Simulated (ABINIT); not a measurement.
# K2S (Fm-3m): G0W0 in ABINIT against the bands in the self-energy

Wanted: the cheapest bands in the self-energy that holds the gap of K2S (Fm-3m).

Main program and level: ABINIT 10.8.3; PBE and many-body steps on it, plane waves.

### 1. Starting point

It takes space group Fm-3m (No. 225, cubic). The conventional cell has a = 7.391 Å, b = 7.391 Å, c = 7.391 Å, α = 90.00°, β = 90.00°, γ = 90.00°. K has 4 S at 3.20 Å nearest. Nearest to S lie 8 K at 3.20 Å. Farther neighbours and most contacts between anions are not listed.

The cell and positions come from the Crystallography Open Database and are kept as given unless a step says otherwise.

### 2. Screening, 2×2×2 mesh, 176 bands, screening to 176.9 eV

This step: ABINIT 10.8.3; RPA screening on PBE, plane waves, norm-conserving pseudopotentials.

The RPA dielectric matrix is built and inverted for each q.

The input, run.abi:

```
acell 3*1.0 Angstrom
rprim 
  -0.000000000000 3.695500000000 3.695500000000
  3.695500000000 -0.000000000000 3.695500000000
  3.695500000000 3.695500000000 -0.000000000000
ntypat 2
znucl 19 16
natom 3
typat 1 1 2
xred 
  0.250000000000 0.250000000000 0.250000000000
  0.750000000000 0.750000000000 0.750000000000
  0.000000000000 0.000000000000 0.000000000000
pp_dirpath "pseudos"
pseudos "K.upf, S.upf"
ecut 33
ngkpt 2 2 2
nshiftk 1
shiftk 0 0 0
kptopt 1
chksymbreak 0
istwfk *1
occopt 1
irdwfk 1
optdriver 3
nband 176
ecuteps 6.5
inclvkb 2
awtr 1
symchi 1
indata_prefix "in"
outdata_prefix "out"
tmpdata_prefix "tmp"
```

Run with:

```console
> OMP_NUM_THREADS=1 mpirun -n 4 abinit run.abi > log
```

The log of the run:

```text
.Version 10.8.3 of ABINIT. v10.8.2 released Aug 2026.

 Symmetries : space group Fm -3 m (#225); Bravais cF (face-center cubic)
[... echo of the input left out ...]
== DATASET  1 ==================================================================
-   mpi_nproc: 4, omp_nthreads: 1 (-1 if OMP is not activated)

--- !DatasetInfo
iteration_state: {dtset: 1, }
dimensions: {natom: 3, nkpt: 3, mband: 176, nsppol: 1, nspinor: 1, nspden: 1, mpw: 6218, }
cutoff_energies: {ecut:  33.0, pawecutdg:  -1.0, }
electrons: {nelect:   2.40000000E+01, charge:   0.00000000E+00, occopt:   1.00000000E+00, tsmear:   1.00000000E-02, }

 SCREENING: Calculation of the susceptibility and dielectric matrices

 Based on a program developped by R.W. Godby, V. Olevano, G. Onida, and L. Reining.
 Incorporated in ABINIT by V. Olevano, G.-M. Rignanese, and M. Torrent.
.Using double precision arithmetic ; gwpc =  8

[... cell and pseudopotentials left out ...]
--------------------------------------------------------------------------------

 ==== K-mesh for the wavefunctions ====
 Number of points in the irreducible wedge :     3
[... list of points left out ...]
 Together with 48 symmetry operations and time-reversal symmetry
 yields     8 points in the full Brillouin Zone.

 ==== Q-mesh for the screening function ====
 Number of points in the irreducible wedge :     3
[... list of points left out ...]
 Together with 48 symmetry operations and time-reversal symmetry
 yields     8 points in the full Brillouin Zone.

 setmesh: FFT mesh size selected  =    40x   40x   40
          total number of points  =        64000

 vcoul_init : cutoff-mode = AUXILIARY_FUNCTION
 q-points for optical limit:   1
     1)      0.000010    0.000020    0.000030

- screening: taking advantage of time-reversal symmetry
- Maximum band index for partially occupied states nbvw = 12
- Remaining bands to be divided among processors   nbcw = 164
- Number of bands treated by each node ~41

 Number of electrons calculated from density =   24.0000; Expected =   24.0000
 average of density, n =  0.035234
 r_s =    1.8923
 omega_plasma =   18.1067 [eV]

 calculating chi0 at frequencies [eV] :
  1    0.000000E+00    0.000000E+00
  2    0.000000E+00    1.810665E+01

--------------------------------------------------------------------------------
  q-point number  1        q = ( 0.000000, 0.000000, 0.000000) [r.l.u.]
--------------------------------------------------------------------------------
[... chi0 elements left out ...]
 For q-point:  0.000010 0.000020 0.000030
  dielectric constant =   3.5186
  dielectric constant without local fields =   4.2880

  Average fulfillment of the sum rule on Im[epsilon] for q-point    1 :     71.89  [%]
[... wings left out ...]
  q-point number  2        q = ( 0.500000, 0.000000, 0.000000) [r.l.u.]
--------------------------------------------------------------------------------
[... chi0 elements left out ...]
  Average fulfillment of the sum rule on Im[epsilon] for q-point    2 :     75.26  [%]

 [... 1 further q-points ...]
```

Elapsed: 12 s, on 4 MPI ranks of Arm Neoverse V2, shared host; peak memory 1.2 GiB; 49 s of CPU time.

Numbers from this step:

```
ε∞ with local fields, on this mesh, along the program's q direction : 3.519
the same without local fields                                       : 4.288
plasma frequency                                                    : 18.11 eV
plane waves in the screening matrix                                 : 537
```

Local fields lower ε∞ by 18 %. On a Γ-centred mesh this coarse the value itself is usually too large, while a short band sum pulls it down.

### 3. 20 bands

This step: G0W0 on PBE, plane waves, norm-conserving pseudopotentials.

run.abi: that of step 2 with these lines changed.

```diff
@@ -24,8 +24,17 @@
 irdwfk 1
-optdriver 3
-nband 176
+optdriver 4
+nband 20
+gwcalctyp 0
+ecutsigx 33
+symsigma 1
+nkptgw 2
+kptgw 
+  0.5000000000 0.5000000000 0.0000000000
+  0.0000000000 0.0000000000 0.0000000000
+bdgw 
+  11 14
+  10 15
 ecuteps 6.5
-inclvkb 2
-awtr 1
-symchi 1
+irdscr 1
+ppmodel 1
 indata_prefix "in"
```

The log of the run:

```text
.Version 10.8.3 of ABINIT. v10.8.2 released Aug 2026.

 Symmetries : space group Fm -3 m (#225); Bravais cF (face-center cubic)
[... echo of the input left out ...]
== DATASET  1 ==================================================================
-   mpi_nproc: 4, omp_nthreads: 1 (-1 if OMP is not activated)

--- !DatasetInfo
iteration_state: {dtset: 1, }
dimensions: {natom: 3, nkpt: 3, mband: 20, nsppol: 1, nspinor: 1, nspden: 1, mpw: 6218, }
cutoff_energies: {ecut:  33.0, pawecutdg:  -1.0, }
electrons: {nelect:   2.40000000E+01, charge:   0.00000000E+00, occopt:   1.00000000E+00, tsmear:   1.00000000E-02, }

 SIGMA: Calculation of the GW corrections

 Based on a program developped by R.W. Godby, V. Olevano, G. Onida, and L. Reining.
 Incorporated in ABINIT by V. Olevano, G.-M. Rignanese, and M. Torrent.
.Using double precision arithmetic ; gwpc =  8

[... cell and pseudopotentials left out ...]
--------------------------------------------------------------------------------

 ==== K-mesh for the wavefunctions ====
 Number of points in the irreducible wedge :     3
[... list of points left out ...]
 Together with 48 symmetry operations and time-reversal symmetry
 yields     8 points in the full Brillouin Zone.

 ==== Q-mesh for screening function ====
 Number of points in the irreducible wedge :     3
[... list of points left out ...]
 Together with 48 symmetry operations and time-reversal symmetry
 yields     8 points in the full Brillouin Zone.

 vcoul_init : cutoff-mode = AUXILIARY_FUNCTION
 q-points for optical limit:   1
     1)      0.000010    0.000020    0.000030
 setmesh: FFT mesh size selected  =    54x   54x   54
          total number of points  =       157464

 Number of electrons calculated from density =   24.0000; Expected =   24.0000
 average of density, n =  0.035234
 r_s =    1.8923
 omega_plasma =   18.1067 [eV]

 === KS Band Gaps ===
  >>>> For spin  1
   Minimum direct gap =   2.5968 [eV], located at k-point      :   0.0000  0.0000  0.0000
   Fundamental gap    =   2.3953 [eV], Top of valence bands at :   0.5000  0.5000  0.0000
                                       Bottom of conduction at :   0.0000  0.0000  0.0000
 SIGMA fundamental parameters:
 PLASMON POLE MODEL  1
 number of plane-waves for SigmaX                 6183
 number of plane-waves for SigmaC and W            537
 number of plane-waves for wavefunctions          6183
 number of bands                                    20
 number of independent spin polarizations            1
 number of spinorial components                      1
 number of k-points in IBZ                           3
 number of q-points in IBZ                           3
 number of symmetry operations                      48
 number of k-points in BZ                            8
 number of q-points in BZ                            8
 number of frequencies for dSigma/dE                 9
 frequency step for dSigma/dE [eV]                0.25
 number of omega for Sigma on real axis              0
 max omega for Sigma on real axis  [eV]           0.00
 zcut for avoiding poles [eV]                     0.10

 EPSILON^-1 parameters (SCR file):
 dimension of the eps^-1 matrix on file            537
 dimension of the eps^-1 matrix used               537
 number of plane-waves for wavefunctions          6183
 number of bands                                   176
 number of q-points in IBZ                           3
 number of frequencies                               2
 number of real frequencies                          1
 number of imag frequencies                          1

 matrix elements of self-energy operator (all in [eV])

 Perturbative Calculation

--- !SelfEnergy_ee
iteration_state: {dtset: 1, }
kpoint     : [   0.500,    0.500,    0.000, ]
spin       : 1
KS_gap     :    3.516
QP_gap     :    4.286
Delta_QP_KS:    0.770
data: !SigmaeeData |
     Band     E0 <VxcDFT>   SigX SigC(E0)      Z dSigC/dE  Sig(E)    E-E0       E
       11   1.680 -12.042 -15.038   3.525   0.802  -0.247 -11.618   0.425   2.105
       12   1.680 -12.042 -15.038   3.525   0.802  -0.247 -11.618   0.425   2.105
       13   5.196  -5.893  -2.507  -1.999   0.861  -0.161  -4.699   1.195   6.391
       14   6.983  -8.456  -3.827  -1.781   0.862  -0.160  -6.000   2.456   9.439

--- !SelfEnergy_ee
iteration_state: {dtset: 1, }
kpoint     : [   0.000,    0.000,    0.000, ]
spin       : 1
KS_gap     :    2.597
QP_gap     :    3.417
Delta_QP_KS:    0.820
data: !SigmaeeData |
     Band     E0 <VxcDFT>   SigX SigC(E0)      Z dSigC/dE  Sig(E)    E-E0       E
       10   1.479 -11.640 -14.598   3.460   0.810  -0.234 -11.233   0.407   1.886
       11   1.479 -11.640 -14.598   3.460   0.810  -0.234 -11.233   0.407   1.886
       12   1.479 -11.640 -14.598   3.460   0.810  -0.234 -11.233   0.407   1.886
       13   4.075  -6.259  -2.801  -2.027   0.857  -0.166  -5.032   1.227   5.302
       14   7.147  -8.988  -4.067  -1.804   0.861  -0.162  -6.306   2.682   9.829
       15   7.147  -8.988  -4.067  -1.804   0.861  -0.162  -6.306   2.682   9.829

== END DATASET(S) ==============================================================
================================================================================

 -outvars: echo values of variables after computation  --------
           etotal      0.0000000000E+00
            nband          20
             nkpt           3
          spgroup         225
 [... the other variables as echoed above ...]

 Calculation completed.
```

Elapsed: 4.9 s, on 4 MPI ranks; peak memory 0.9 GiB; 19 s of CPU time.

This step gave:

- G0W0 gap on the points computed: 3.197 eV
- starting gap on the mesh: 2.395 eV
- k of the valence top: 0.5, 0.5, 0
- k of the conduction bottom: 0, 0, 0
- Z at the valence top: 0.802
- Z at the conduction bottom: 0.857
- least direct G0W0 gap on the computed points: 3.416 eV

### 4. 26 bands

run.abi: that of step 3 with these lines changed.

```diff
@@ -25,3 +25,3 @@
 optdriver 4
-nband 20
+nband 26
 gwcalctyp 0
```

The log of the run:

```text
.Version 10.8.3 of ABINIT. v10.8.2 released Aug 2026.

 Symmetries : space group Fm -3 m (#225); Bravais cF (face-center cubic)
[... echo of the input left out ...]
== DATASET  1 ==================================================================
-   mpi_nproc: 4, omp_nthreads: 1 (-1 if OMP is not activated)

--- !DatasetInfo
iteration_state: {dtset: 1, }
dimensions: {natom: 3, nkpt: 3, mband: 26, nsppol: 1, nspinor: 1, nspden: 1, mpw: 6218, }
cutoff_energies: {ecut:  33.0, pawecutdg:  -1.0, }
electrons: {nelect:   2.40000000E+01, charge:   0.00000000E+00, occopt:   1.00000000E+00, tsmear:   1.00000000E-02, }

 SIGMA: Calculation of the GW corrections

 Based on a program developped by R.W. Godby, V. Olevano, G. Onida, and L. Reining.
 Incorporated in ABINIT by V. Olevano, G.-M. Rignanese, and M. Torrent.
.Using double precision arithmetic ; gwpc =  8

[... cell and pseudopotentials left out ...]
--------------------------------------------------------------------------------

 ==== K-mesh for the wavefunctions ====
 Number of points in the irreducible wedge :     3
[... list of points left out ...]
 Together with 48 symmetry operations and time-reversal symmetry
 yields     8 points in the full Brillouin Zone.

 ==== Q-mesh for screening function ====
 Number of points in the irreducible wedge :     3
[... list of points left out ...]
 Together with 48 symmetry operations and time-reversal symmetry
 yields     8 points in the full Brillouin Zone.

 vcoul_init : cutoff-mode = AUXILIARY_FUNCTION
 q-points for optical limit:   1
     1)      0.000010    0.000020    0.000030
 setmesh: FFT mesh size selected  =    54x   54x   54
          total number of points  =       157464

 Number of electrons calculated from density =   24.0000; Expected =   24.0000
[...]
number of omega for Sigma on real axis              0
 max omega for Sigma on real axis  [eV]           0.00
 zcut for avoiding poles [eV]                     0.10

 EPSILON^-1 parameters (SCR file):
 dimension of the eps^-1 matrix on file            537
 dimension of the eps^-1 matrix used               537
 number of plane-waves for wavefunctions          6183
 number of bands                                   176
 number of q-points in IBZ                           3
 number of frequencies                               2
 number of real frequencies                          1
 number of imag frequencies                          1

 matrix elements of self-energy operator (all in [eV])

 Perturbative Calculation

--- !SelfEnergy_ee
iteration_state: {dtset: 1, }
kpoint     : [   0.500,    0.500,    0.000, ]
spin       : 1
KS_gap     :    3.516
QP_gap     :    4.419
Delta_QP_KS:    0.903
data: !SigmaeeData |
     Band     E0 <VxcDFT>   SigX SigC(E0)      Z dSigC/dE  Sig(E)    E-E0       E
       11   1.680 -12.042 -15.038   3.175   0.795  -0.258 -11.900   0.143   1.823
       12   1.680 -12.042 -15.038   3.175   0.795  -0.258 -11.900   0.143   1.823
       13   5.196  -5.893  -2.507  -2.165   0.856  -0.168  -4.848   1.046   6.242
[...]
--- !SelfEnergy_ee
iteration_state: {dtset: 1, }
kpoint     : [   0.000,    0.000,    0.000, ]
spin       : 1
KS_gap     :    2.597
QP_gap     :    3.502
Delta_QP_KS:    0.906
data: !SigmaeeData |
     Band     E0 <VxcDFT>   SigX SigC(E0)      Z dSigC/dE  Sig(E)    E-E0       E
[...]
14   7.147  -8.988  -4.067  -2.082   0.852  -0.174  -6.569   2.419   9.566
       15   7.147  -8.988  -4.067  -2.082   0.852  -0.174  -6.569   2.419   9.566

== END DATASET(S) ==============================================================
================================================================================

 -outvars: echo values of variables after computation  --------
           etotal      0.0000000000E+00
            nband          26
             nkpt           3
          spgroup         225
 [... the other variables as echoed above ...]

 Calculation completed.
```

It took 5.6 s on 4 MPI ranks; peak memory 0.9 GiB.

Numbers from this step:

| Property | Result |
| --- | --- |
| G0W0 gap on the points computed | 3.27 eV |
| starting gap on the mesh | 2.395 eV |
| k of the valence top | 0.5, 0.5, 0 |
| k of the conduction bottom | 0, 0, 0 |
| Z at the valence top | 0.795 |
| Z at the conduction bottom | 0.851 |
| least direct G0W0 gap on the computed points | 3.502 eV |

[end of part 1 of 2]

[Paths, hosts, dates, memory and timing lines, banners, echoed tables and standing remarks are left out of the program output.]

[Logs are printed without paths, hosts, clocks, repeated set-up lines and the standing remarks that a program may print on its own settings, such as how far it seeks lower states.]

[Runs of the session that timed out or met a known fault of the program may be left out.]

[Hosts, paths, dates, database ids (printed as entryN), source tags and the programs' standing remarks are cut or masked in the printed files.]

[G0W0 gaps are taken among the corrected bands and points alone; a level outside them can change the order at an edge.]

[Where the unnamed code stands beside ABINIT at settings called matched, ABINIT's density can come from a denser mesh and the files from another edition; pairs whose starting gaps differed by over 0.03 eV were left out, so agreement reads better than it is.]
